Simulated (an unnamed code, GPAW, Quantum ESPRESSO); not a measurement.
# Bands by layer and vacuum level of monolayer VO2, part 7 of 7

How far below the vacuum do the levels of monolayer VO2 lie, and where along the normal do they sit?

unnamed code, Quantum ESPRESSO 7.5 and GPAW 26.7.0; DFT, PBEsol+U, plane-wave PAW, default files, scalar-relativistic (the session's first sound run).

So far, gap on the k-mesh (eV): step 3 (relaxation, PBEsol+U) 0.990; step 4 (layer-resolved bands, DOS and potential, PBEsol+U) 0.985; step 5 (the same cell in Quantum ESPRESSO) 0.935.

## (9) GPAW, plane waves

This step: DFT, PBEsol+U, PAW datasets of GPAW, plane waves, scalar-relativistic (GPAW 26.7.0).

GPAW, with its own PAW datasets and plane waves, is a further check on the main run's cell.

Input file run.py:

```python
import json
import numpy as np
from ase import Atoms
from ase.parallel import paropen
from gpaw import GPAW, PW, FermiDirac, Mixer, MixerDif, setup_paths

setup_paths.insert(0, '.')
atoms = Atoms(['O', 'V', 'O'],
              cell=[[2.943202, -0.0, 0.0], [1.344998, 2.617904, 0.0], [0.0, 0.0, 16.931667]],
              scaled_positions=[[0.366419, 0.366419, 0.55449], [0.690911, 0.690911, 0.5], [0.015404, 0.015404, 0.44551]],
              pbc=(True, True, True),
              magmoms=[0.0, 2.0, 0.0])
params = dict(mode=PW(500),
              xc='PBEsol',
              kpts={'size': (10, 10, 1), 'gamma': True},
              occupations=FermiDirac(0.02),
              nbands=-8,
              maxiter=200,
              txt='gs.txt',
              mixer=MixerDif(0.05, 8, 80),
              setups={'V': ':d,3.25'})
atoms.calc = calc = GPAW(**params)
atoms.get_potential_energy()
ef = calc.get_fermi_level()
nk, ns = len(calc.get_ibz_k_points()), calc.get_number_of_spins()
out = dict(free=atoms.get_potential_energy(force_consistent=True), ef=ef, nel=calc.get_number_of_electrons(), cell=atoms.cell[:], frac=atoms.get_scaled_positions(wrap=False),
           eig=[[calc.get_eigenvalues(k, s) for k in range(nk)] for s in range(ns)], forces=atoms.get_forces(apply_constraint=False), moments=atoms.get_magnetic_moments())
out['v'] = calc.get_electrostatic_potential().mean(axis=(0, 1))
out['site_potential'] = calc.get_atomic_electrostatic_potentials()
dos = calc.dos(shift_fermi_level=False)
e = ef + np.arange(-30, 12, 0.05)
out['e'], out['dos'] = e - ef, dos.raw_dos(e, width=0.12)
kpts = [[0.5, 0.0, 0.0], [0.458333, 0.0, 0.0], [0.416667, 0.0, 0.0], [0.375, 0.0, 0.0], ..., [0.022727, -0.022727, 0.0]]  # list cut here
bands = calc.fixed_density(kpts=kpts, symmetry='off', txt='bands.txt', convergence={'bands': -2})
out['band_e'] = [[bands.get_eigenvalues(k, s) for k in range(len(kpts))] for s in range(ns)]
bands.write('bands.gpw', mode='all')
with paropen('out.json', 'w') as f:
    json.dump(out, f, default=lambda a: a.tolist())
```

On the command line:

```sh
$ gpaw-setup -f PBEsol O > setup.log
$ gpaw-setup -f PBEsol V > setup.log
$ OMP_NUM_THREADS=1 mpirun -n 4 gpaw python run.py > run.log
```

Numbers of over 12 decimals in the logs are rounded to 6 here.

What it wrote:

```text
__  _  _
 | _ |_)|_||  |
 |__||  | ||/\| - 26.7.0

units:  Angstrom and eV
cores:  4
OpenMP: True

Versions:

Paths:

Git-hashes:

OMP_NUM_THREADS: 1

Environment variables:
  GPAW_CPUPY:          False
  GPAW_DEBUG:          False
  GPAW_MPI_BACKEND:    cgpaw
  GPAW_MPI_OPTIONS:    None
  GPAW_NO_C_EXTENSION: False
  GPAW_NO_GPU_MPI:     False
  GPAW_TRACE:          False
  GPAW_USE_GPUS:       False

Input parameters:
  mode=PW(ecut=500.0),
  kpts=MonkhorstPack(size=(10, 10, 1), gamma=True),
  maxiter=200,
  mixer=Pulay(name='pulay', nmaxold=8, beta=0.05, weight=80, sigma=0.015, g_ss=None),
  nbands=-8,
  occupations=Occupations(name='fermi-dirac', width=0.02, fixmagmom=False),
  setups={'V': ':d,3.25'},
  xc=XC(name='PBEsol')

Diagonalizing LCAO Hamiltonian
Converting LCAO to pw mode

            O
                V

       O

Atoms  # Å, Bohr magnetons
|   | symbol |        x |        y |        z |    initial magnetic moments |
|---|--------|----------|----------|----------|-----------------------------|
| 0 |      O | 1.571278 | 0.959250 | 9.388440 | ( 0.0000,  0.0000,  0.0000) |
| 1 |      V | 2.962765 | 1.808739 | 8.465834 | ( 0.0000,  0.0000,  2.0000) |
| 2 |      O | 0.066055 | 0.040326 | 7.543227 | ( 0.0000,  0.0000,  0.0000) |

Unit cell  # Å
| periodic |        x |         y |         z |   lengths |    angles |
|----------|----------|-----------|-----------|-----------|-----------|
|      yes | 2.943202 | -0.000000 |  0.000000 |  2.943202 | 90.000000 |
|      yes | 1.344998 |  2.617904 |  0.000000 |  2.943203 | 90.000000 |
|      yes | 0.000000 |  0.000000 | 16.931667 | 16.931667 | 62.807305 |

Number of symmetries: 1
Symmetry operations  # r_c * U_cc + t_c -> r_c
|   | kind |            matrix            |
|---|------|------------------------------|
| 0 |  E   |  1, 0, 0,  0, 1, 0,  0, 0, 1 |

BZ-sampling:
  Number of BZ points: 100
  Number of IBZ points: 52

  Monkhorst-Pack size: [10, 10, 1]
  Monkhorst-Pack shift: [0.05, 0.05, 0.0]

K-points  # in reciprocal-cell coordinates
|     |                                coordinates |     weight |
|-----|--------------------------------------------|------------|
|   0 | (  0.00000000,   0.00000000,   0.00000000) | 0.01000000 |
|   1 | (  0.00000000,   0.10000000,   0.00000000) | 0.02000000 |
|   2 | (  0.00000000,   0.20000000,   0.00000000) | 0.02000000 |
|   3 | (  0.00000000,   0.30000000,   0.00000000) | 0.02000000 |
|   4 | (  0.00000000,   0.40000000,   0.00000000) | 0.02000000 |
|   5 | (  0.00000000,   0.50000000,   0.00000000) | 0.01000000 |
|   6 | (  0.10000000,  -0.40000000,   0.00000000) | 0.02000000 |
|   7 | (  0.10000000,  -0.30000000,   0.00000000) | 0.02000000 |
|   8 | (  0.10000000,  -0.20000000,   0.00000000) | 0.02000000 |
|   9 | (  0.10000000,  -0.10000000,   0.00000000) | 0.02000000 |
| ... |                                            |            |
|  51 | (  0.50000000,   0.50000000,   0.00000000) | 0.01000000 |

Plane wave coefficients: 3361
Cutoff: 500.0 eV

Spin-components: 2 (collinear spins)
Bands:           21
Projectors:      16
Spin-degeneracy: 1
Datatype:        complex128

  Storage: CPU
  Wave functions: 117_446_784 bytes (29_361_696 per core)
  Projectors: 64_316_096 bytes (16_079_024 per core)

Parallelization:
  kpt:    4
  domain: 1
  band:   1

Density:
  Valence electrons: 25.0
  Components: 2
  Grid points: [16 16 90]
  Charge: 0.0  # |e|

Potential:
  Grid points: [16 16 90]

species:
  O:
    name:    Oxygen
    Z:       8.0
    valence: 6
    core:    2
    charge:  0.0  # [|e|]
    compensation charges:
      type: gauss
      rc: 0.21  # [Å]
      lmax: 2
    cutoffs:
      filter: 1.17  # [Å]
      core: 0.83  # [Å]
    projectors
    | kind |    occ | energy [eV] | rcut [Å] |
    |------|--------|-------------|----------|
    |   2s |  2.000 |     -23.808 |    0.688 |
    |   2p |  4.000 |      -8.972 |    0.598 |
    |    s |        |       3.404 |    0.688 |
    |    p |        |      18.239 |    0.598 |
    |    d |        |       0.000 |    0.619 |

    Using partial waves for O as LCAO basis

  V:
    name:    Vanadium
    Z:       23.0
    valence: 13
    core:    10
    charge:  0.0  # [|e|]
    Hubbard: {U: 3.25,  # eV
              l: 2,
              scale: True}
    compensation charges:
      type: gauss
      rc: 0.37  # [Å]
      lmax: 2
    cutoffs:
      filter: 2.14  # [Å]
      core: 0.96  # [Å]
    projectors
    | kind |    occ | energy [eV] | rcut [Å] |
    |------|--------|-------------|----------|
    |   3s |  2.000 |     -70.022 |    1.254 |
    |   4s |  2.000 |      -4.715 |    1.254 |
    |   3p |  6.000 |     -43.949 |    1.281 |
    |   4p |  0.000 |      -1.426 |    1.281 |
    |   3d |  3.000 |      -5.183 |    1.169 |
    |    d |        |      22.028 |    1.169 |

    Using partial waves for V as LCAO basis

Reference energy: -29860.672414  # eV

eigensolver:
  PPCG
  Converge bands: occupied
  niter=2

density mixing:
  Pulay-Mixer
  Linear mixing parameters: 0.05
  Old densities: 8
  Fourier metric: weight=80, sigma=0.015

occupation numbers:
  Fermi-Dirac:
    width: 0.0200  # eV

poisson solver:
  ecut: 4000.0  # eV

xc functional:
  name: PBEsol with 2 nearest neighbor stencil

convergence criteria:
- Maximum [total energy] change in last 3 cyles: 0.0005 eV / valence electron
- Maximum integral of absolute [dens]ity change: 0.0001 electrons / valence electron
- Maximum integral of absolute [eigenst]ate change: 4e-08 eV^2 / valence electron
maximum number of iterations: 200

SCF iterations
|iter     |      energy | eigst |  dens |  magmom |
|---------|-------------|-------|-------|---------|
|iter:   1|  -26.103481 | +0.28 |       |  +2.0012|
|iter:   2|  -24.669838 | -1.11 | -0.72 |  +1.9512|
|iter:   3|  -22.657919 | -0.50 | -0.79 |  +1.7033|
|iter:   4|  -22.446540 | -1.84 | -1.07 |  +1.7208|
|iter:   5|  -22.518518 | -2.20 | -1.15 |  +1.5386|
|iter:   6|  -22.746943 | -2.10 | -1.27 |  +1.2807|
|iter:   7|  -22.900095 | -2.44 | -1.42 |  +1.1419|
|iter:   8|  -23.086929 | -2.19 | -1.63 |  +1.0015|
|iter:   9|  -23.099499 | -3.66 | -1.93 |  +0.9870|
|iter:  10|  -23.146595 | -3.14 | -1.96 |  +0.9996|
|iter:  11|  -23.149198 | -3.68 | -2.08 |  +1.0007|
|iter:  12|  -23.149927c| -3.85 | -2.19 |  +0.9993|
|iter:  13|  -23.151406c| -3.93 | -2.38 |  +1.0007|
|iter:  14|  -23.151782c| -4.81 | -2.71 |  +1.0034|
|iter:  15|  -23.152082c| -4.49 | -2.79 |  +1.0002|
|iter:  16|  -23.152111c| -5.69 | -3.30 |  +1.0000|
|iter:  17|  -23.152139c| -6.14 | -3.38 |  +1.0003|
|iter:  18|  -23.152147c| -6.46 | -3.55 |  +0.9999|
|iter:  19|  -23.152150c| -6.26 | -3.66 |  +1.0001|
|iter:  20|  -23.152154c| -7.15 | -3.74 |  +1.0004|
|iter:  21|  -23.152164c| -6.42 | -3.80 |  +0.9999|
|iter:  22|  -23.152164c| -7.26 | -4.09c|  +0.9999|
|iter:  23|  -23.152165c| -7.79c| -4.16c|  +1.0000|

Converged in 23 steps
Energy contributions relative to reference atoms: (reference = -29860.672414)

Energy contributions:
  Kinetic:           8.671955
  Coulomb:         -12.686339
  Zero:              0.124794
  External:          0.000000
  Xc:              -19.262574
  Entropy:          -0.000000
  Spinorbit:         0.000000
  ----------------------------
  Free energy:     -23.152165
  Extrapolated:    -23.152165

dipole moment: (-8.561409, -5.226641, 0.000005)  # |e|*Ang

Total magnetic moment: (0.000000, 0.000000, 0.999955)

Local magnetic moments
|        x |        y |         z |
|----------|----------|-----------|
| 0.000000 | 0.000000 | -0.032927 |  # O    0
| 0.000000 | 0.000000 |  1.040045 |  # V    1
| 0.000000 | 0.000000 | -0.032927 |  # O    2

Fermi level: -4.078
Eigenvalues  # (at kpt = [0.000, 0.000, 0.000])
| band index |      eig [eV] | occ [0-1] |      eig [eV] | occ [0-1] |
|------------|---------------|-----------|---------------|-----------|
|          0 |       -69.841 |     1.000 |       -68.750 |     1.000 |
|        ... |               |           |               |           |
|          5 |       -21.031 |     1.000 |       -21.089 |     1.000 |
|          6 |        -9.729 |     1.000 |        -9.183 |     1.000 |
|          7 |        -9.378 |     1.000 |        -9.081 |     1.000 |
|          8 |        -9.279 |     1.000 |        -8.815 |     1.000 |
|          9 |        -5.946 |     1.000 |        -6.006 |     1.000 |
|         10 |        -5.641 |     1.000 |        -5.651 |     1.000 |
|         11 |        -5.583 |     1.000 |        -5.583 |     1.000 |
|         12 |        -5.515 |     1.000 |        -2.485 |     0.000 |
|         13 |        -3.274 |     0.000 |        -1.881 |     0.000 |
|         14 |        -2.048 |     0.000 |        -0.180 |     0.000 |
|         15 |         0.478 |     0.000 |         1.149 |     0.000 |
|         16 |         0.660 |     0.000 |         1.294 |     0.000 |
|         17 |         2.131 |     0.000 |         2.217 |     0.000 |
|         18 |         2.699 |     0.000 |         2.704 |     0.000 |
|         19 |         3.149 |     0.000 |         3.188 |     0.000 |
|         20 |         4.432 |     0.000 |         4.471 |     0.000 |

Gap: 1.508 eV
Transition (v -> c):
  (s=0, k=2, n=12, [0.00, 0.20, 0.00]) -> (s=0, k=0, n=13, [0.00, 0.00, 0.00])
Direct/indirect transitions are different
Direct gap: 1.969 eV
Transition at: (s=0, k=10, n=12, [0.10, 0.00, 0.00])

Forces  # eV/Ang
|        x |        y |        z |
|----------|----------|----------|
| -0.09222 | -0.05574 |  0.42296 |  # O    0
|  0.00002 |  0.00001 | -0.00004 |  # V    1
|  0.09220 |  0.05572 | -0.42304 |  # O    2

```

This step gave:

```yaml
free_energy: -23.15 eV
fermi_energy: -4.078 eV
site_moments: -0.033, 1.04, -0.033 μB
absolute_magnetization: 1.106 μB
gap_on_the_k_mesh: 1.508 eV
ionisation_potential_upper_face: 7.820 eV
upper_vacuum_level_less_the_lowest_empty_level_kohn_sham_affinity: 6.311 eV
ionisation_potential_lower_face: 7.820 eV
```

A(k,E), total, spin up over k along the path and E. Zero: valence-band maximum.

Ten even steps from '_' (0.02 eV⁻¹) to '@' (3.92 eV⁻¹), each cell a mean:
```
----------++******==------------------..__________..--++****
----::::--::______--::..__..::------==**********++++==::____
____::::..__________..------::..__________..........________
____________________________________________________________
____..::::----------------::..________..::------::....::::--
++++++==::......__..--====++************++======++**++::....
::......::----::----..______________________________..----::
______________..__________________________________________..
____________________________________________________________
____..------________..--::..______________________..::::____
__--====----==++====--::::::------------..____::****++====**
##==::____==%%@@@@**----------------....--++**++..____==##@@
::..__..----::__..==--::______......::==++--..____..--::--__
++==--::..::______..--::--------------++++****==--::..::____
..--::::::__________..----======++##++::....::==::::--______
::..::::________________::==**####==----....::::----________
++****++--..______..--**++==::____..--==++==::::::----______
____..--**%%########==..______________..::==++**######@@%%##
..----::::::--====--------..__________::--::::..____..::--==
::..______________________::--::::::--..____________________
______________________________......________________________
____________________________________________________________
```
Columns: k along the path (Å⁻¹) from 0 to 4.50 (not evenly spaced); rows upwards: E (eV) from -7.00 to 5.42.

Peaks of A(k,E) at the labelled points: for each region the eleven nearest the zero at most, each over 6 % of that point's highest, and the highest may be left out; weight and spread sum the levels within three half widths or 0.3 eV, so near peaks share levels. Peaks of the spectral function, the first 40 of 130 rows:

```csv
point,weight on,E (eV),A (1/eV),weight near the peak,rms spread of levels (eV)
S,total,-3.84,4.408,3,0.119
S,total,-3.58,7.856,4,0.138
S,total,-2.42,3.98,1,0
S,total,-2.02,8.121,3,0.053
S,total,-1.14,8.6,3,0.038
S,total,2.06,3.488,1,0
S,total,2.46,3.692,1,0
S,total,2.82,3.655,1,0
S,total,3.3,3.457,1,0
S,total,4.22,3.59,1,0
S,total,4.56,3.672,1,0
S,top,-5.22,0.152,0.075,0.094
S,top,-3.6,0.362,0.145,0.103
S,top,-2.42,0.322,0.088,0
S,top,-2.1,0.398,0.137,0.052
S,top,-1.16,0.601,0.206,0.033
S,top,2.06,0.172,0.051,0
S,top,2.46,0.074,0.016,0
S,top,2.82,0.19,0.057,0
S,top,4.24,0.06,0.014,0
S,top,4.56,0.14,0.041,0
S,top,5.18,0.191,0.06,0.019
S,middle,-3.84,0.934,0.624,0.119
S,middle,-3.58,1.617,0.826,0.139
S,middle,-2.42,0.953,0.245,0
S,middle,-2.04,1.541,0.579,0.055
S,middle,-1.12,3.019,1.039,0.036
S,middle,2.06,1.196,0.328,0
S,middle,2.46,1.996,0.574,0
S,middle,2.82,1.101,0.263,0
S,middle,3.3,2.244,0.674,0
S,middle,4.22,2.163,0.625,0
S,middle,4.56,1.651,0.443,0
Γ,total,-4.94,3.798,1,0
Γ,total,-4.44,7.485,4,0.11
Γ,total,-4.04,4.112,2,0.133
Γ,total,-1.18,6.923,2,0.03
Γ,total,-0.82,13.74,5,0.049
Γ,total,1.5,3.319,1,0
Γ,total,2.3,3.512,1,0
```

From the valence-band maximum. Table of planar mean, electrostatic potential by z:

```
z (Å)  planar mean, electrostatic potential (eV)
  0.0                                       7.82
  0.5                                       7.82
  1.0                                       7.82
  1.5                                       7.82
  2.0                                       7.82
  2.5                                       7.82
  3.0                                       7.82
  3.5                                       7.82
  4.0                                       7.82
  4.5                                       7.82
  5.0                                       7.81
  5.5                                       7.80
  6.0                                       7.72
  6.5                                       7.21
  7.0                                       3.80
  7.5                                      -10.2
  8.0                                      -10.5
  8.5                                      -16.5
  9.0                                      -10.1
  9.5                                      -8.57
 10.0                                       4.72
 10.5                                       7.34
 11.0                                       7.74
 11.5                                       7.80
 12.0                                       7.81
 12.5                                       7.82
 13.0                                       7.82
 13.5                                       7.82
 14.0                                       7.82
 14.5                                       7.82
 15.0                                       7.82
 15.5                                       7.82
 16.0                                       7.82
 16.5                                       7.82
```

The DOS has structure finer than the step of the table below, so its rows give means over 1 eV, whole bins alone (the curve runs from -19.6 to 7.55 eV). Peaks (eV: height): -16.6: 5.53, -4.5: 3.93, -2.4: 3.96, -0.7: 3.26, 3.2: 3.30, 4.5: 3.50, 5.2: 4.21.

The DOS by E, zero at the valence-band maximum; means over each step:

```csv
E (eV),DOS (states/eV/cell)
-19,9.3e-4
-18,0.615
-17,2.92
-16,0.465
-15,0
-14,0
-13,0
-12,0
-11,0
-10,0
-9,0
-8,0
-7,0
-6,0.0768
-5,1.71
-4,3.24
-3,2.16
-2,2.61
-1,2.48
0,0.705
1,0.00593
2,1.18
3,2.72
4,1.55
5,2.75
6,0.796
7,0.155
```

Levels are drawn here with a half width of 0.1 eV, so heights of A(k,E) don't compare between steps with other widths.

## (10) The programs side by side

Same cell, functional and SCF mesh; potentials, basis and cutoffs are each program's own. Levels count from each run's own zero.

```
                             quantity  unnamed    QE   GPAW
ionisation potential, upper face (eV)    7.45   7.44   7.82
                      level at S (eV)   -1.53  -1.56      -
                      level at S (eV)   -1.46  -1.47  -1.19
                      level at S (eV)   -0.99  -0.98  -1.10
                      level at S (eV)    1.51   1.45      -
                      level at Γ (eV)   -1.13  -1.15  -1.16
                      level at Γ (eV)   -1.06  -1.08  -1.16
                      level at Γ (eV)   -0.83  -0.83  -0.86
                      level at Γ (eV)    0.98   0.94      -
                      level at N (eV)   -1.61  -1.59      -
                      level at N (eV)   -1.57  -1.59      -
                      level at N (eV)   -0.50  -0.50  -0.48
                      level at N (eV)    1.70   1.67      -
```

## (11) Outcome

```json
{
  "ionisation potential": "7.45 eV",
  "electron affinity (Kohn–Sham)": "6.47 eV"
}
```

What this shows: The valence top of monolayer VO2 lies 7.45 eV below the vacuum and the lowest empty level 6.47 eV. The gap on the path is indirect, from a point between S and Γ to Γ. At 21.2 eV the valence spectrum has its highest listed peaks within 10.8 eV at 1.1 eV (O 2p), 2.7 eV (O 2p) and 4.5 eV (O 2p). At 1486.7 eV the valence spectrum has its highest listed peaks within 13 eV at 0.3 eV (V 3d), 1.1 eV (O 2p), 2.7 eV (O 2p) and 4.5 eV (mixed, O 2p leading), and the deeper O 2s line at 17.0 eV is higher still. The shell named is the one with most of the intensity, cross sections included, not always the one with most states there. In the main run, from 1486.7 eV towards hard X-rays the O 2s share grows by 13 points, as its cross section falls more slowly with photon energy than those of the shells it gains on. The plane-wave programs agree on the ionisation potential, upper face to 0.38 eV. Over the 12 levels in this table, those of QE differ from the unnamed code's by 0.022 eV on average and 0.052 eV at most, matching each to the nearest level within 0.3 eV. Over the 6 levels in this table, those of GPAW differ from the unnamed code's by 0.092 eV on average and 0.266 eV at most, matching each to the nearest level within 0.3 eV; 6 of 12 found no partner that near. The state is magnetic, reached from one typed start. The structure comes from a computed Materials Project entry, not from a measurement. The in-plane lattice is the parent's, not this functional's own, and band edges are sensitive to such strain. The affinity uses the Kohn–Sham gap, which is too small, so the true affinity is lower and the true ionisation potential usually higher.

[Logs are printed without paths, hosts, clocks, repeated set-up lines and the standing remarks that a program may print on its own settings, such as how far it seeks lower states.]

[Hosts, paths, dates, database ids (printed as entryN), source tags and the programs' standing remarks are cut or masked in the printed files.]

[Maps of the electrostatic potential energy from the unnamed code leave out the sawtooth potential of an applied field or a dipole correction, so their vacuum need not be flat; work functions include it.]
